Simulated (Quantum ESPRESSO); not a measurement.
# KFeF3: which magnetic order is lowest

Aim: find out which collinear order of KFeF3 costs least.

Program: Quantum ESPRESSO 7.5. Level of theory: PBEsol; plane waves with GBRV 1.5 PBEsol potentials, no spin-orbit coupling. Results are calculated unless marked as measured.

## 1. Starting point

It takes space group Pm-3m (No. 221, cubic). The conventional cell has a = 4.120 Å, b = 4.120 Å, c = 4.120 Å, α = 90.00°, β = 90.00°, γ = 90.00°. K has 12 F at 2.91 Å nearest. Nearest to Fe lie 6 F at 2.06 Å. F has 2 Fe at 2.06 Å and 4 K at 2.91 Å nearest. Farther neighbours and most contacts between anions are not listed.

The cell comes from the Crystallography Open Database.

## 2. Start 1: ferro +

The signs are those of the starting moments on the seeded atoms, the atoms that are given a moment.

pw.in reads:

```
&CONTROL
  calculation = 'scf'
  prefix = 'pwscf'
  outdir = './tmp'
  pseudo_dir = './pseudo'
  disk_io = 'nowf'
/
&SYSTEM
  ibrav = 0
  celldm(1) = 8
  nat = 5
  ntyp = 3
  ecutwfc = 40
  ecutrho = 280
  nbnd = 34
  occupations = 'smearing'
  smearing = 'fd'
  degauss = 0.00367493
  nspin = 2
  starting_magnetization(1) = 0
  starting_magnetization(2) = 0.25
  starting_magnetization(3) = 0
/
&ELECTRONS
  conv_thr = 1d-08
  electron_maxstep = 150
  mixing_beta = 0.3
/
ATOMIC_SPECIES
K      39.0983 k_pbesol_v1.4.uspp.F.UPF
Fe     55.8450 fe_pbesol_v1.5.uspp.F.UPF
F      18.9984 f_pbesol_v1.4.uspp.F.UPF
CELL_PARAMETERS alat
   0.9731617110292    0.0000000000000    0.0000000000000
   0.0000000000000    0.9731617110292    0.0000000000000
   0.0000000000000    0.0000000000000    0.9731617110292
ATOMIC_POSITIONS crystal
K       0.5000000000    0.5000000000    0.5000000000
Fe      0.0000000000    0.0000000000    0.0000000000
F       0.5000000000    0.0000000000    0.0000000000
F       0.0000000000    0.5000000000    0.0000000000
F       0.0000000000    0.0000000000    0.5000000000
K_POINTS automatic
6 6 6 0 0 0
```

Launch:

```sh
OMP_NUM_THREADS=1 mpirun -n 4 pw.x -nk 4 -in pw.in > pw.out
```

Log:

```text
Program PWSCF v.7.5 starts

     Message from routine setup:
     using ibrav=0 with symmetry is DISCOURAGED, use correct ibrav instead

     K-points division:     npool     =       4
     Subspace diagonalization in iterative solution of the eigenvalue problem:

     G-vector sticks info
     --------------------
     sticks:   dense  smooth     PW     G-vecs:    dense   smooth      PW
     Sum        1353     777    241                37385    16135    2777

     Using Slab Decomposition

     bravais-lattice index     =            0
     lattice parameter (alat)  =       8.0000  a.u.
     unit-cell volume          =     471.8729 (a.u.)^3
     number of atoms/cell      =            5
     number of atomic types    =            3
     number of electrons       =        46.00
     number of Kohn-Sham states=           34
     kinetic-energy cutoff     =      40.0000  Ry
     charge density cutoff     =     280.0000  Ry
     scf convergence threshold =      1.0E-08
     mixing beta               =       0.3000
     number of iterations used =            8  plain     mixing
     Exchange-correlation= SLA  PW   PSX  PSC
                           (   1   4  10   8   0   0   0)

     celldm(1)=   8.000000  celldm(2)=   0.000000  celldm(3)=   0.000000
     celldm(4)=   0.000000  celldm(5)=   0.000000  celldm(6)=   0.000000

     crystal axes: (cart. coord. in units of alat)
               a(1) = (   0.973162   0.000000   0.000000 )
               a(2) = (   0.000000   0.973162   0.000000 )
               a(3) = (   0.000000   0.000000   0.973162 )

     reciprocal axes: (cart. coord. in units 2 pi/alat)
               b(1) = (  1.027578  0.000000  0.000000 )
               b(2) = (  0.000000  1.027578  0.000000 )
               b(3) = (  0.000000  0.000000  1.027578 )

     PseudoPot. # 1 for K  read from file:
     k_pbesol_v1.4.uspp.F.UPF
     Pseudo is Ultrasoft + core correction, Zval =  9.0
     Generated by new atomic code, or converted to UPF format
     Using radial grid of  841 points,  6 beta functions with:
                l(1) =   0
                l(2) =   0
                l(3) =   1
                l(4) =   1
                l(5) =   2
                l(6) =   2
     Q(r) pseudized with  6 coefficients,  rinner =    1.500   1.500   1.500
                                                       1.500   1.500

     PseudoPot. # 2 for Fe read from file:
     fe_pbesol_v1.5.uspp.F.UPF
     Pseudo is Ultrasoft + core correction, Zval = 16.0
     Generated by new atomic code, or converted to UPF format
     Using radial grid of  861 points,  6 beta functions with:
                l(1) =   0
                l(2) =   0
                l(3) =   1
                l(4) =   1
                l(5) =   2
                l(6) =   2
     Q(r) pseudized with  8 coefficients,  rinner =    1.000   1.000   1.000
                                                       1.000   1.000

     PseudoPot. # 3 for F  read from file:
     f_pbesol_v1.4.uspp.F.UPF
     Pseudo is Ultrasoft, Zval =  7.0
     Generated by new atomic code, or converted to UPF format
     Using radial grid of  799 points,  4 beta functions with:
                l(1) =   0
                l(2) =   0
                l(3) =   1
                l(4) =   1
     Q(r) pseudized with  8 coefficients,  rinner =    0.950   0.950   0.950

     atomic species   valence    mass     pseudopotential
     K                 9.00    39.09830     K ( 1.00)
     Fe               16.00    55.84500     Fe( 1.00)
     F                 7.00    18.99840     F ( 1.00)

     Starting magnetic structure
     atomic species   magnetization
     K               0.000
     Fe              0.250
     F               0.000

     48 Sym. Ops., with inversion, found

   Cartesian axes

     site n.     atom                  positions (alat units)
         1        K      tau(   1) = (   0.4865809   0.4865809   0.4865809  )
         2        Fe     tau(   2) = (   0.0000000   0.0000000   0.0000000  )
         3        F      tau(   3) = (   0.4865809   0.0000000   0.0000000  )
         4        F      tau(   4) = (   0.0000000   0.4865809   0.0000000  )
         5        F      tau(   5) = (   0.0000000   0.0000000   0.4865809  )

     number of k points=    20  Fermi-Dirac smearing, width (Ry)=  0.0037
                       cart. coord. in units 2pi/alat
        k(    1) = (   0.0000000   0.0000000   0.0000000), wk =   0.0046296
        k(    2) = (   0.0000000   0.0000000   0.1712631), wk =   0.0277778
        k(    3) = (   0.0000000   0.0000000   0.3425261), wk =   0.0277778
        k(    4) = (   0.0000000   0.0000000  -0.5137892), wk =   0.0138889
        k(    5) = (   0.0000000   0.1712631   0.1712631), wk =   0.0555556
        [... 15 further k-points ...]

     Dense  grid:    37385 G-vectors     FFT dimensions: (  45,  45,  45)

     Smooth grid:    16135 G-vectors     FFT dimensions: (  32,  32,  32)

     Check: negative core charge=   -0.000021
     Generating pointlists ...
     new r_m :   0.2839 (alat units)  2.2708 (a.u.) for type    1
     new r_m :   0.2007 (alat units)  1.6057 (a.u.) for type    2
     new r_m :   0.2007 (alat units)  1.6057 (a.u.) for type    3

     Initial potential from superposition of free atoms

     starting charge      44.4963, renormalised to      46.0000
     Starting wfcs are   33 randomized atomic wfcs +    1 random wfcs

     Self-consistent Calculation

     iteration #  1     ecut=    40.00 Ry     beta= 0.30
     Davidson diagonalization with overlap
     ethr =  1.00E-02,  avg # of iterations =  6.4

     Threshold (ethr) on eigenvalues was too large:
     Diagonalizing with lowered threshold

     Davidson diagonalization with overlap
     ethr =  3.08E-04,  avg # of iterations =  2.4

     total energy              =    -453.01644751 Ry
     estimated scf accuracy    <       0.14705019 Ry

     total magnetization       =     4.00 Bohr mag/cell
     absolute magnetization    =     4.00 Bohr mag/cell

     iteration #  2     ecut=    40.00 Ry     beta= 0.30
     Davidson diagonalization with overlap
     ethr =  3.20E-04,  avg # of iterations =  2.2

     total energy              =    -453.01114639 Ry
     estimated scf accuracy    <       0.04245678 Ry

     total magnetization       =     4.00 Bohr mag/cell
     absolute magnetization    =     4.00 Bohr mag/cell

     iteration #  3     ecut=    40.00 Ry     beta= 0.30
     Davidson diagonalization with overlap
     ethr =  9.23E-05,  avg # of iterations =  6.0

     total energy              =    -453.01702462 Ry
     estimated scf accuracy    <       0.00500238 Ry

     total magnetization       =     4.00 Bohr mag/cell
     absolute magnetization    =     4.01 Bohr mag/cell

     [... further iterations left out ...]

     iteration #  7     ecut=    40.00 Ry     beta= 0.30
     Davidson diagonalization with overlap
     ethr =  2.05E-08,  avg # of iterations =  2.2

     total energy              =    -453.01779195 Ry
     estimated scf accuracy    <       0.00000141 Ry

     total magnetization       =     4.00 Bohr mag/cell
     absolute magnetization    =     4.02 Bohr mag/cell

     iteration #  8     ecut=    40.00 Ry     beta= 0.30
     Davidson diagonalization with overlap
     ethr =  3.07E-09,  avg # of iterations =  2.9

     total energy              =    -453.01779287 Ry
     estimated scf accuracy    <       0.00000032 Ry

     total magnetization       =     4.00 Bohr mag/cell
     absolute magnetization    =     4.02 Bohr mag/cell

     iteration #  9     ecut=    40.00 Ry     beta= 0.30
     Davidson diagonalization with overlap
     ethr =  6.95E-10,  avg # of iterations =  3.1

     total energy              =    -453.01779318 Ry
     estimated scf accuracy    <       0.00000004 Ry

     total magnetization       =     4.00 Bohr mag/cell
     absolute magnetization    =     4.02 Bohr mag/cell

     iteration # 10     ecut=    40.00 Ry     beta= 0.30
     Davidson diagonalization with overlap
     ethr =  7.79E-11,  avg # of iterations =  2.5

     Magnetic moment per site  (integrated on atomic sphere of radius R)
     atom   1 (R=0.284)  charge=  7.6775  magn= -0.0018
     atom   2 (R=0.201)  charge= 13.3407  magn=  3.4117
     atom   3 (R=0.201)  charge=  6.6041  magn=  0.0917
     atom   4 (R=0.201)  charge=  6.6041  magn=  0.0917
     atom   5 (R=0.201)  charge=  6.6041  magn=  0.0917

     End of self-consistent calculation

     [... lines left out ...]
     the Fermi energy is     8.0780 ev

!    total energy              =    -453.01779339 Ry
     estimated scf accuracy    <          3.7E-09 Ry
     smearing contrib. (-TS)   =      -0.00247682 Ry
     internal energy E=F+TS    =    -453.01531658 Ry

     The total energy is F=E-TS. E is the sum of the following terms:
     one-electron contribution =    -287.10089500 Ry
     hartree contribution      =     164.37466474 Ry
     xc contribution           =     -65.67087150 Ry
     ewald contribution        =    -264.61821481 Ry

     total magnetization       =     4.00 Bohr mag/cell
     absolute magnetization    =     4.02 Bohr mag/cell

     convergence has been achieved in  10 iterations

=------------------------------------------------------------------------------=
   JOB DONE.
=------------------------------------------------------------------------------=
```

Wall time 9.7 s (4 MPI ranks of AMD EPYC 9R14 (Zen 4), shared host); peak memory 0.47 GiB.

Spin moment in the atom's sphere by atom:

| atom | spin moment in the atom's sphere (μB) |
| --- | --- |
| K1 | 0.00 |
| Fe2 | 3.41 |
| F3 | 0.09 |
| F4 | 0.09 |
| F5 | 0.09 |

Read from the output:

| Property | Result |
| --- | --- |
| smearing term TS | 0.03370 eV |
| magnetization | 4 μB |
| absolute magnetization | 4.023 μB |
| final state | ferromagnetic |

## 3. Start 2: antiferro q=(1/2,1/2,1/2) +−

This order needs a doubled cell of 10 atoms. The wavevector q is in fractions of the reciprocal vectors of the crystal's primitive cell, as the cells of these inputs are built from it; moments change sign between cells as cos(2π q·R).

pw.in reads:

```
&CONTROL
  calculation = 'scf'
  prefix = 'pwscf'
  outdir = './tmp'
  pseudo_dir = './pseudo'
  disk_io = 'nowf'
/
&SYSTEM
  ibrav = 0
  celldm(1) = 8
  nat = 10
  ntyp = 4
  ecutwfc = 40
  ecutrho = 280
  nbnd = 60
  occupations = 'smearing'
  smearing = 'fd'
  degauss = 0.00367493
  nspin = 2
  starting_magnetization(1) = 0
  starting_magnetization(2) = 0.25
  starting_magnetization(3) = -0.25
  starting_magnetization(4) = 0
/
&ELECTRONS
  conv_thr = 2d-08
  electron_maxstep = 150
  mixing_beta = 0.3
/
ATOMIC_SPECIES
K      39.0983 k_pbesol_v1.4.uspp.F.UPF
Fe1    55.8450 fe_pbesol_v1.5.uspp.F.UPF
Fe2    55.8450 fe_pbesol_v1.5.uspp.F.UPF
F      18.9984 f_pbesol_v1.4.uspp.F.UPF
CELL_PARAMETERS alat
   1.9463234220583    0.0000000000000    0.0000000000000
   0.9731617110292    0.9731617110292    0.0000000000000
   0.9731617110292    0.0000000000000    0.9731617110292
ATOMIC_POSITIONS crystal
K       0.7500000000    0.5000000000    0.5000000000
K       0.2500000000    0.5000000000    0.5000000000
Fe1     0.0000000000    0.0000000000    0.0000000000
Fe2     0.5000000000    0.0000000000    0.0000000000
F       0.2500000000    0.0000000000    0.0000000000
F       0.7500000000    0.0000000000    0.0000000000
F       0.7500000000    0.5000000000    0.0000000000
F       0.2500000000    0.5000000000    0.0000000000
F       0.7500000000    0.0000000000    0.5000000000
F       0.2500000000    0.0000000000    0.5000000000
K_POINTS automatic
3 6 6 0 0 0
```

Log:

```text
[banner, memory and clock lines left out]
Program PWSCF v.7.5 starts

     Message from routine setup:
     using ibrav=0 with symmetry is DISCOURAGED, use correct ibrav instead

     bravais-lattice index     =            0
     lattice parameter (alat)  =       8.0000  a.u.
     unit-cell volume          =     943.7457 (a.u.)^3
     number of atoms/cell      =           10
     number of atomic types    =            4
     number of electrons       =        92.00
     number of Kohn-Sham states=           60
     kinetic-energy cutoff     =      40.0000  Ry
     charge density cutoff     =     280.0000  Ry
     scf convergence threshold =      2.0E-08
     mixing beta               =       0.3000
     number of iterations used =            8  plain     mixing
     Exchange-correlation= SLA  PW   PSX  PSC
                           (   1   4  10   8   0   0   0)

     celldm(1)=   8.000000  celldm(2)=   0.000000  celldm(3)=   0.000000
     celldm(4)=   0.000000  celldm(5)=   0.000000  celldm(6)=   0.000000

     crystal axes: (cart. coord. in units of alat)
               a(1) = (   1.946323   0.000000   0.000000 )
               a(2) = (   0.973162   0.973162   0.000000 )
               a(3) = (   0.973162   0.000000   0.973162 )

     reciprocal axes: (cart. coord. in units 2 pi/alat)
               b(1) = (  0.513789 -0.513789 -0.513789 )
               b(2) = (  0.000000  1.027578  0.000000 )
               b(3) = (  0.000000  0.000000  1.027578 )

     PseudoPot. # 1 for K  read from file:
     k_pbesol_v1.4.uspp.F.UPF
     Pseudo is Ultrasoft + core correction, Zval =  9.0

     PseudoPot. # 2 for Fe read from file:
     fe_pbesol_v1.5.uspp.F.UPF
     Pseudo is Ultrasoft + core correction, Zval = 16.0

     PseudoPot. # 3 for Fe read from file:
     fe_pbesol_v1.5.uspp.F.UPF
     Pseudo is Ultrasoft + core correction, Zval = 16.0

     PseudoPot. # 4 for F  read from file:
     f_pbesol_v1.4.uspp.F.UPF
     Pseudo is Ultrasoft, Zval =  7.0

     atomic species   valence    mass     pseudopotential
     K                 9.00    39.09830     K ( 1.00)
     Fe1              16.00    55.84500     Fe( 1.00)
     Fe2              16.00    55.84500     Fe( 1.00)
     F                 7.00    18.99840     F ( 1.00)

     Starting magnetic structure
     atomic species   magnetization
     K               0.000
     Fe1             0.250
     Fe2            -0.250
     F               0.000

     48 Sym. Ops., with inversion, found

   Cartesian axes

     site n.     atom                  positions (alat units)
         1        K      tau(   1) = (   2.4329043   0.4865809   0.4865809  )
         2        K      tau(   2) = (   1.4597426   0.4865809   0.4865809  )
         3        Fe1    tau(   3) = (   0.0000000   0.0000000   0.0000000  )
         4        Fe2    tau(   4) = (   0.9731617   0.0000000   0.0000000  )
         5        F      tau(   5) = (   0.4865809   0.0000000   0.0000000  )
         6        F      tau(   6) = (   1.4597426   0.0000000   0.0000000  )
         7        F      tau(   7) = (   1.9463234   0.4865809   0.0000000  )
         8        F      tau(   8) = (   0.9731617   0.4865809   0.0000000  )
         9        F      tau(   9) = (   1.9463234   0.0000000   0.4865809  )
        10        F      tau(  10) = (   0.9731617   0.0000000   0.4865809  )

     number of k points=    10  Fermi-Dirac smearing, width (Ry)=  0.0037
                       cart. coord. in units 2pi/alat
        k(    1) = (   0.0000000   0.0000000   0.0000000), wk =   0.0092593
        k(    2) = (   0.0000000   0.0000000   0.1712631), wk =   0.0555556
        k(    3) = (   0.0000000   0.0000000   0.3425261), wk =   0.0555556
        k(    4) = (   0.0000000   0.0000000  -0.5137892), wk =   0.0277778
        k(    5) = (   0.0000000   0.1712631   0.1712631), wk =   0.1111111
        [... 5 further k-points ...]

     Dense  grid:    74825 G-vectors     FFT dimensions: (  90,  60,  60)

     Smooth grid:    32311 G-vectors     FFT dimensions: (  64,  45,  45)

     Check: negative core charge=   -0.000021
     Generating pointlists ...
     new r_m :   0.2839 (alat units)  2.2708 (a.u.) for type    1
     new r_m :   0.2007 (alat units)  1.6057 (a.u.) for type    2
     new r_m :   0.2007 (alat units)  1.6057 (a.u.) for type    3
     new r_m :   0.2007 (alat units)  1.6057 (a.u.) for type    4

     Initial potential from superposition of free atoms

     starting charge      88.9927, renormalised to      92.0000
     Starting wfcs are   66 randomized atomic wfcs

     Self-consistent Calculation

     iteration #  1     ecut=    40.00 Ry     beta= 0.30
     Davidson diagonalization with overlap
     ethr =  1.00E-02,  avg # of iterations =  6.4

     Threshold (ethr) on eigenvalues was too large:
     Diagonalizing with lowered threshold

     Davidson diagonalization with overlap
     ethr =  2.94E-04,  avg # of iterations =  4.0

     total energy              =    -906.03044507 Ry
     estimated scf accuracy    <       0.28734415 Ry

     total magnetization       =    -0.00 Bohr mag/cell
     absolute magnetization    =     7.34 Bohr mag/cell

     iteration #  2     ecut=    40.00 Ry     beta= 0.30
     Davidson diagonalization with overlap
     ethr =  3.12E-04,  avg # of iterations =  2.7

     total energy              =    -906.01479898 Ry
     estimated scf accuracy    <       0.08600553 Ry

     total magnetization       =     0.02 Bohr mag/cell
     absolute magnetization    =     7.34 Bohr mag/cell

     [... further iterations left out ...]

     iteration # 13     ecut=    40.00 Ry     beta= 0.30
     Davidson diagonalization with overlap
     ethr =  8.24E-11,  avg # of iterations =  1.0

     total energy              =    -906.03004316 Ry
     estimated scf accuracy    <       0.00000006 Ry

     total magnetization       =    -0.00 Bohr mag/cell
     absolute magnetization    =     7.43 Bohr mag/cell

     iteration # 14     ecut=    40.00 Ry     beta= 0.30
     Davidson diagonalization with overlap
     ethr =  6.72E-11,  avg # of iterations =  1.0

     Magnetic moment per site  (integrated on atomic sphere of radius R)
     atom   1 (R=0.284)  charge=  7.6777  magn=  0.0000
     atom   2 (R=0.284)  charge=  7.6777  magn=  0.0000
     atom   3 (R=0.201)  charge= 13.3512  magn=  3.3224
     atom   4 (R=0.201)  charge= 13.3513  magn= -3.3223
     atom   5 (R=0.201)  charge=  6.6038  magn=  0.0000
     atom   6 (R=0.201)  charge=  6.6038  magn=  0.0000
     atom   7 (R=0.201)  charge=  6.6038  magn=  0.0000
     atom   8 (R=0.201)  charge=  6.6038  magn=  0.0000
     atom   9 (R=0.201)  charge=  6.6038  magn=  0.0000
     atom  10 (R=0.201)  charge=  6.6038  magn=  0.0000

     End of self-consistent calculation

     [... lines left out ...]
     the Fermi energy is     8.1796 ev

!    total energy              =    -906.03004317 Ry
     estimated scf accuracy    <       0.00000002 Ry
     smearing contrib. (-TS)   =      -0.01386420 Ry
     internal energy E=F+TS    =    -906.01617897 Ry

     The total energy is F=E-TS. E is the sum of the following terms:
     one-electron contribution =    -574.42059177 Ry
     hartree contribution      =     328.96935736 Ry
     xc contribution           =    -131.32851493 Ry
     ewald contribution        =    -529.23642962 Ry

     total magnetization       =     0.00 Bohr mag/cell
     absolute magnetization    =     7.43 Bohr mag/cell

     convergence has been achieved in  14 iterations
```

The job ended after 43 s (4 MPI ranks; peak memory 0.85 GiB; 2.9 min of CPU time).

Spin moment in the atom's sphere by atom:

```
atom  spin moment in the atom's sphere (μB)
  K1                                   0.00
  K2                                   0.00
 Fe3                                   3.32
 Fe4                                  -3.32
  F5                                   0.00
  F6                                   0.00
  F7                                   0.00
  F8                                   0.00
  F9                                   0.00
 F10                                   0.00
```

This step gave:

- smearing term TS: 0.1886 eV
- magnetization: 0 μB
- absolute magnetization: 7.426 μB
- final state: antiferromagnetic

(Part 1 of 2 ends here.)

[Logs and program files are shortened in this print: banners, set-up blocks, solver, clock and traceback lines can be left out without a mark of their own.]

[Logs are printed without paths, hosts, clocks, repeated set-up lines and the standing remarks that a program may print on its own settings, such as how far it seeks lower states.]

[Hosts, paths, dates, database ids (printed as entryN), source tags and the programs' standing remarks are cut or masked in the printed files.]

[Where a cell is said to come from a database of computed structures, the database is the Materials Project.]
